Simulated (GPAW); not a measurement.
# BaTe: optical spectrum from first principles

Wanted: where BaTe starts to absorb, how strongly, and its refractive index. The cell comes from an older database entry, whose edges can differ from later determinations, mostly by under a per cent.

Program: GPAW 26.7.0. Level of theory: DFT, PBE, plane-wave PAW (GPAW data sets), scalar-relativistic, RPA, optical limit. Results are calculated unless marked as measured.

The database entry behind the starting cell differs from later determinations by our own check (about 2.5 % short), so it need not match the best structure at ambient conditions.

## Step 1: The starting structure

It takes space group Fm-3m (No. 225, cubic). The conventional cell has a = 6.820 Å, b = 6.820 Å, c = 6.820 Å, α = 90.00°, β = 90.00°, γ = 90.00°. Nearest to Ba lie 6 Te at 3.41 Å. Nearest to Te lie 6 Ba at 3.41 Å. Farther neighbours and most contacts between anions are not listed.

Structure file:

```cif
data_structure
_symmetry_space_group_name_H-M 'Fm-3m'
_symmetry_Int_Tables_number 225
_cell_length_a 6.8200
_cell_length_b 6.8200
_cell_length_c 6.8200
_cell_angle_alpha 90.000
_cell_angle_beta 90.000
_cell_angle_gamma 90.000
_cell_volume 317.21
loop_
_atom_site_label
_atom_site_type_symbol
_atom_site_symmetry_multiplicity
_atom_site_Wyckoff_symbol
_atom_site_fract_x
_atom_site_fract_y
_atom_site_fract_z
_atom_site_occupancy
Ba1 Ba 4 a 0.00000 0.00000 0.00000 1
Te1 Te 4 b 0.50000 0.00000 0.00000 1
```

## Step 2: Bands for the response

The response needs many more empty bands than the density does.

This step: DFT, PBE, plane-wave PAW (GPAW data sets), scalar-relativistic, bands at fixed density (GPAW 26.7.0).

Input file nscf.py:

```python
from ase.dft.bandgap import bandgap
from gpaw import GPAW, FermiDirac

calc = GPAW('gs.gpw').fixed_density(kpts={'size': (9, 9, 9), 'gamma': True}, nbands=72, convergence={'bands': 66},
                                    occupations=FermiDirac(0.001), txt='nscf.txt')
print('gap (eV)', bandgap(calc, output=None)[0])
print('direct gap (eV)', bandgap(calc, direct=True, output=None)[0])
print('top band over the Fermi level (eV)', min(calc.get_eigenvalues(kpt=k)[65] for k in range(len(calc.get_ibz_k_points()))) - calc.get_fermi_level())
calc.write('full.gpw', mode='all')
```

Started as:

```console
$ OMP_NUM_THREADS=1 python nscf.py
```

Numbers of over 12 decimals in the logs are rounded to 6 here.

What it wrote:

```text
Diagonalizing LCAO Hamiltonian
Converting LCAO to pw mode
convergence criteria:
- Maximum integral of absolute [eigenst]ate change: 4e-08 eV^2 / valence electron
maximum number of iterations: 150

SCF iterations
|iter     |      energy | eigst |  dens |
|iter:   1||             | +4.09 |       |
|iter:   2||             | +2.89 |       |
|iter:   3||             | +1.79 |       |
|iter:   4||             | +0.74 |       |
|iter:   5||             | +0.08 |       |
|iter:   6||             | -0.44 |       |
|iter:   7||             | -0.90 |       |
|iter:   8||             | -1.23 |       |
|iter:   9||             | -1.61 |       |
|iter:  10||             | -2.00 |       |
|iter:  11||             | -2.43 |       |
|iter:  12||             | -2.88 |       |
|iter:  13||             | -3.32 |       |
|iter:  14||             | -3.78 |       |
|iter:  15||             | -4.23 |       |
|iter:  16||             | -4.63 |       |
|iter:  17||             | -4.94 |       |
|iter:  18||             | -5.30 |       |
|iter:  19||             | -5.57 |       |
|iter:  20||             | -5.84 |       |
|iter:  21||             | -6.08 |       |
|iter:  22||             | -6.32 |       |
|iter:  23||             | -6.53 |       |
|iter:  24||             | -6.76 |       |
|iter:  25||             | -6.99 |       |
|iter:  26||             | -7.24 |       |
|iter:  27||             | -7.46c|       |
SCF steps: 27
  __  _  _
 | _ |_)|_||  |
 |__||  | ||/\| - 26.7.0

Versions:
  Python: 3.12.14
  ASE:    3.29.0
  Numpy:  2.5.5
  Scipy:  1.18.1
  Libxc:  7.0.0

Input parameters:
  mode=PW(ecut=500.0),
  convergence={'bands': 66},
  gpts=array([25, 25, 25]),
  kpts=MonkhorstPack(size=(9, 9, 9), gamma=True),
  maxiter=150,
  nbands=72,
  occupations=Occupations(name='fermi-dirac', width=0.001, fixmagmom=False),
  parallel={},
  xc=XC(name='PBE')

--- standard output ---
gap (eV) 1.385864
direct gap (eV) 1.759554
top band over the Fermi level (eV) 38.801824
```

Run time: 3.5 min. Hardware: 1 thread of Arm Neoverse V1, shared host; peak memory 0.25 GiB.

This step gave:

| Quantity | Value |
| --- | --- |
| gap on the k-mesh | 1.386 eV |
| direct gap on the mesh | 1.760 eV |

## Step 3: Dielectric function, RPA

Local fields let the induced charge screen the field inside the cell, which as a rule lowers ε, most along directions where the density is uneven.

This step: DFT, PBE, plane-wave PAW (GPAW data sets), scalar-relativistic, RPA, optical limit (GPAW 26.7.0).

Input file df.py:

```python
from gpaw.response.df import DielectricFunction

df = DielectricFunction('full.gpw', frequencies={'type': 'nonlinear', 'domega0': 0.03, 'omega2': 8},
                        ecut=50,
                        eta=0.15,
                        nbands=66,
                        txt='df.txt')
for direction in ['x']:
    df.get_dielectric_function(xc='RPA', direction=direction, filename=f'df_{direction}.csv')
```

Started as:

```console
$ OMP_NUM_THREADS=1 python df.py
```

What it wrote:

```text
Using integrator: PointIntegrator
NonLinearFrequencyDescriptor(from 0.000 to 72.933 eV, 510 points)
Nonperiodic BCs:  [False False False]
Using integrator: PointIntegrator
NonLinearFrequencyDescriptor(from 0.000 to 72.933 eV, 510 points)
Nonperiodic BCs:  [False False False]

Calculating chi0 body with:
    Ground state adapter containing:
    Number of spins: 1
    Number of kpoints: 729
    Number of irreducible kpoints: 35
    Number of completely occupied states: 8
    Number of partially occupied states: 8

    Linear response parametrization:
    q_c: [0.0, 0.0, 0.0]
    Number of frequency points: 510
    Planewave cutoff: 50.0
    Number of bands: 66
    Number of planewaves: 59
    Broadening (eta): 0.15

Integrating chi0 body.

Symmetries of q_c:
    Direct symmetries (Uq -> q): 48
    Indirect symmetries (TUq -> q): 0
In total 48 allowed symmetries.

35 groups of equivalent kpoints. 95.198903% reduction.

Integral kind: spectral function

Calculating chi0 optical extensions with:
    Ground state adapter containing:
    Number of spins: 1
    Number of kpoints: 729
    Number of irreducible kpoints: 35
    Number of completely occupied states: 8
    Number of partially occupied states: 8

    Linear response parametrization:
    Number of frequency points: 510
    Planewave cutoff: 50.0
    Number of bands: 66
    Number of planewaves: 59
    Broadening (eta): 0.15
Integrating chi0 head and wings.

Symmetries of q_c:
    Direct symmetries (Uq -> q): 48
    Indirect symmetries (TUq -> q): 0
In total 48 allowed symmetries.

35 groups of equivalent kpoints. 95.198903% reduction.

Integral kind: spectral function wings
```

It took 16 s on 1 thread; peak memory 0.32 GiB.

This step gave:

| Item | Value |
| --- | --- |
| electronic dielectric constant ε∞, mean over x, y and z (by symmetry where fewer were run) | 5.962 |
| main peak of Im epsilon, first axis | 5.047 eV |

Some rows of df_x.csv (energy; Re and Im without local fields; Re and Im with them):

```text
0.000000, 7.015421, 0.000000, 5.961924, 0.000000
0.429336, 7.093365, 0.056672, 6.022485, 0.044003
0.878195, 7.371671, 0.140416, 6.238320, 0.108730
1.347938, 8.045065, 0.361099, 6.758778, 0.278836
1.840057, 8.732353, 1.687181, 7.259978, 1.305953
2.356191, 8.074222, 3.518105, 6.778898, 2.605519
2.898142, 7.987328, 4.083223, 6.903636, 3.028261
3.467895, 7.293051, 5.027338, 6.470563, 3.954475
4.067647, 7.008314, 6.469053, 6.072018, 4.988897
4.699832, 4.037151, 7.409992, 3.917775, 5.992567
5.367152, 1.525476, 8.160204, 2.239364, 6.786030
6.072622, -0.313629, 8.196601, 1.120525, 7.252970
6.819608, -2.198041, 5.540729, -1.285005, 5.596548
7.611886, -2.083939, 2.462922, -1.906922, 2.652573
8.453705, -0.691886, 1.657765, -0.691685, 1.608260
9.349861, 0.348879, 1.859525, 0.166388, 1.274634
10.305790, -0.024161, 1.333226, -0.051910, 1.064483
11.327680, 0.338302, 0.756404, 0.176740, 0.623690
12.422601, 0.507865, 1.104019, 0.714435, 0.757561
13.598673, 0.814556, 0.810886, 0.581178, 1.009731
```

The Im ε, E ∥ x has structure finer than the step of the table below, so its rows give means over 0.5 eV, whole bins alone (the curve runs from 0 to 14.0 eV). Peaks (eV: height): 4.56: 6.82, 5.03: 7.30, 6.07: 7.25.

Values under the direct gap are tails of Lorentzian lines. Table of Im ε, E ∥ x by photon energy; means over each step:

photon energy (eV), Im ε, E ∥ x and a bar:
```
      0.5       0.05 
      1.0       0.14 
      1.5       0.55 ##
      2.0       1.75 ########
      2.5       2.62 ###########
      3.0       3.25 ##############
      3.5       4.20 ##################
      4.0       4.88 #####################
      4.5       6.07 ###########################
      5.0       6.67 #############################
      5.5       6.48 #############################
      6.0       6.82 ##############################
      6.5       6.12 ###########################
      7.0       5.11 ######################
      7.5       3.22 ##############
      8.0       2.16 #########
      8.5       1.60 #######
      9.0       1.16 #####
      9.5       1.54 #######
     10.0       1.27 #####
     10.5       1.04 ####
     11.0       0.78 ###
     11.5       0.62 ##
     12.0       0.64 ###
     12.5       0.76 ###
     13.0       0.82 ###
     13.5       1.01 ####
```

Re ε, E ∥ x against photon energy:

photon energy (eV), Re ε, E ∥ x and a bar from the least value:
```
      0.0       5.96 #########################
      0.5       6.04 ##########################
      1.0       6.33 ###########################
      1.5       7.06 #############################
      2.0       7.46 ##############################
      2.5       6.83 ############################
      3.0       6.81 ############################
      3.5       6.53 ###########################
      4.0       6.10 ##########################
      4.5       5.47 ########################
      5.0       4.26 ####################
      5.5       2.13 ##############
      6.0       1.71 ############
      6.5      -0.71 #####
      7.0      -1.40 ###
      7.5      -2.25 
      8.0      -1.51 ##
      8.5      -0.69 #####
      9.0      -0.49 #####
      9.5       0.22 ########
     10.0      -0.49 #####
     10.5      -0.11 #######
     11.0       0.00 #######
     11.5       0.33 ########
     12.0       0.54 #########
     12.5       0.70 #########
     13.0       0.81 #########
     13.5       0.65 #########
```

The Im ε, E ∥ x has structure finer than the step of the table below, so its rows give means over 0.5 eV, whole bins alone (the curve runs from 0 to 14.0 eV). Peaks (eV: height): without local fields 4.56: 8.58, 5.03: 9.23, 9.55: 2.26; with local fields 4.56: 6.82, 5.03: 7.30, 6.07: 7.25.

Values under the direct gap are tails of Lorentzian lines. Table of Im ε, E ∥ x by photon energy; means over each step:

```
photon energy (eV)  without local fields  with local fields
               0.5                0.0687             0.0533
               1.0                 0.182              0.141
               1.5                 0.709              0.549
               2.0                  2.31               1.75
               2.5                  3.58               2.62
               3.0                  4.32               3.25
               3.5                  5.35               4.20
               4.0                  6.25               4.88
               4.5                  7.72               6.07
               5.0                  8.44               6.67
               5.5                  7.79               6.48
               6.0                  7.89               6.82
               6.5                  6.39               6.12
               7.0                  5.02               5.11
               7.5                  2.93               3.22
               8.0                  1.95               2.16
               8.5                  1.54               1.60
               9.0                  1.27               1.16
               9.5                  2.01               1.54
              10.0                  1.32               1.27
              10.5                  1.23               1.04
              11.0                 0.852              0.782
              11.5                 0.826              0.615
              12.0                  1.00              0.644
              12.5                  1.02              0.757
              13.0                 0.907              0.815
              13.5                 0.843               1.01
```

The reflectivity at normal incidence, E ∥ x by photon energy; read off at these points:

```
photon energy (eV)  reflectivity at normal incidence, E ∥ x (%)
             0.000                                         17.5
             0.250                                         17.6
             0.500                                         17.8
             0.750                                         18.1
             1.000                                         18.6
             1.250                                         19.4
             1.500                                         20.6
             1.750                                         21.6
             2.000                                         22.3
             2.250                                         22.6
             2.500                                         21.8
             2.750                                         22.2
             3.000                                         23.1
             3.250                                         23.4
             3.500                                         23.8
             3.750                                         24.8
             4.000                                         24.7
             4.250                                         26.0
             4.500                                         28.6
             4.750                                         25.9
             5.000                                         30.1
             5.250                                         30.5
             5.500                                         28.9
             5.750                                         29.4
             6.000                                         32.4
             6.250                                         35.1
             6.500                                         36.5
             6.750                                         37.2
             7.000                                         38.4
             7.250                                         43.1
             7.438                                         46.9
             7.500                                         46.5
             7.750                                         41.4
             8.000                                         40.8
             8.147                                         43.9
             8.250                                         41.2
             8.500                                         30.5
             8.750                                         34.1
             8.831                                         35.1
             9.000                                         30.2
             9.250                                         16.4
             9.500                                         15.4
             9.750                                         23.7
            10.000                                         28.7
            10.250                                         19.3
            10.500                                         19.9
            10.750                                         20.0
            11.000                                         17.6
            11.250                                         13.8
            11.500                                         8.49
            11.750                                         6.20
            12.000                                         5.09
            12.250                                         4.10
            12.500                                         4.66
            12.750                                         4.40
            13.000                                         3.86
            13.250                                         5.30
            13.500                                         7.04
            13.686                                         7.41
            13.750                                         7.28
```

The loss function −Im 1/ε at q → 0, E ∥ x has structure finer than the step of the table below, so its rows give means over 0.5 eV, whole bins alone (the curve runs from 0 to 14.0 eV). Peaks (eV: height): 9.15: 0.945, 11.33: 1.48.

Values under the direct gap are tails of Lorentzian lines. Loss function −Im 1/ε at q → 0, E ∥ x against energy loss; means over each step:

```
energy loss (eV)  loss function −Im 1/ε at q → 0, E ∥ x
             0.5                                0.00145
             1.0                                0.00346
             1.5                                 0.0106
             2.0                                 0.0302
             2.5                                 0.0490
             3.0                                 0.0575
             3.5                                 0.0703
             4.0                                 0.0832
             4.5                                 0.0973
             5.0                                  0.110
             5.5                                  0.138
             6.0                                  0.139
             6.5                                  0.163
             7.0                                  0.180
             7.5                                  0.221
             8.0                                  0.317
             8.5                                  0.491
             9.0                                  0.751
             9.5                                  0.657
            10.0                                  0.753
            10.5                                  0.953
            11.0                                   1.28
            11.5                                   1.30
            12.0                                  0.907
            12.5                                  0.727
            13.0                                  0.626
            13.5                                  0.698
```

From ε follow the optical constants at some laser and lamp lines:

```
wavelength (nm)     n      k  R (%)     1/α
           1550  2.49  0.019   18.2  6.5 µm
           1064  2.55  0.036   19.1  2.3 µm
            800  2.68  0.101   20.9  633 nm
            633  2.74  0.280   22.1  180 nm
            532  2.66  0.494   22.1   86 nm
            405  2.67  0.641   23.0   50 nm
            193  1.72  1.856   36.6  8.3 nm
```

Below the direct gap, k and the depth come from the tails of the Lorentzian lines, not from transitions.

Rows near the edge hang on the gap, which this functional as a rule makes too small, and phonon-assisted absorption is left out.

## Step 4: What came out

| Property | Result |
| --- | --- |
| electronic dielectric constant ε∞, mean over x, y and z (by symmetry where fewer were run) (RPA) | 5.96 |
| main peak of Im epsilon, first axis | 5.05 eV |

At this level (PBE, RPA) BaTe has ε∞ = 5.96 and n = 2.49 at 1550 nm, and Im ε peaks at 5.0 eV. On the mesh the gap is 1.39 eV and the least direct gap 1.76 eV, so on this mesh the band edges lie at different points. Local fields change the static value along x from 7.02 to 5.96 (-15 %). Distinct maxima of Im ε, read by a parabola through the highest points, lie at 4.56 eV (6.8), 5.05 eV (7.3), 6.06 eV (7.3) and 6.73 eV (5.9). Excitons and phonon-assisted transitions are missing; PBE gaps are as a rule too small, which pulls the onset down and ε∞ up. Spin-orbit coupling is left out although heavy atoms are present. The sum runs over mesh points, so small or evenly spaced maxima can still be ripples of the mesh.

[Machine, clock and banner lines and Python warnings are left out of the logs.]

[Logs are printed without paths, hosts, clocks, repeated set-up lines and the standing remarks that a program may print on its own settings, such as how far it seeks lower states.]

[Hosts, paths, dates, database ids (printed as entryN), source tags and the programs' standing remarks are cut or masked in the printed files.]
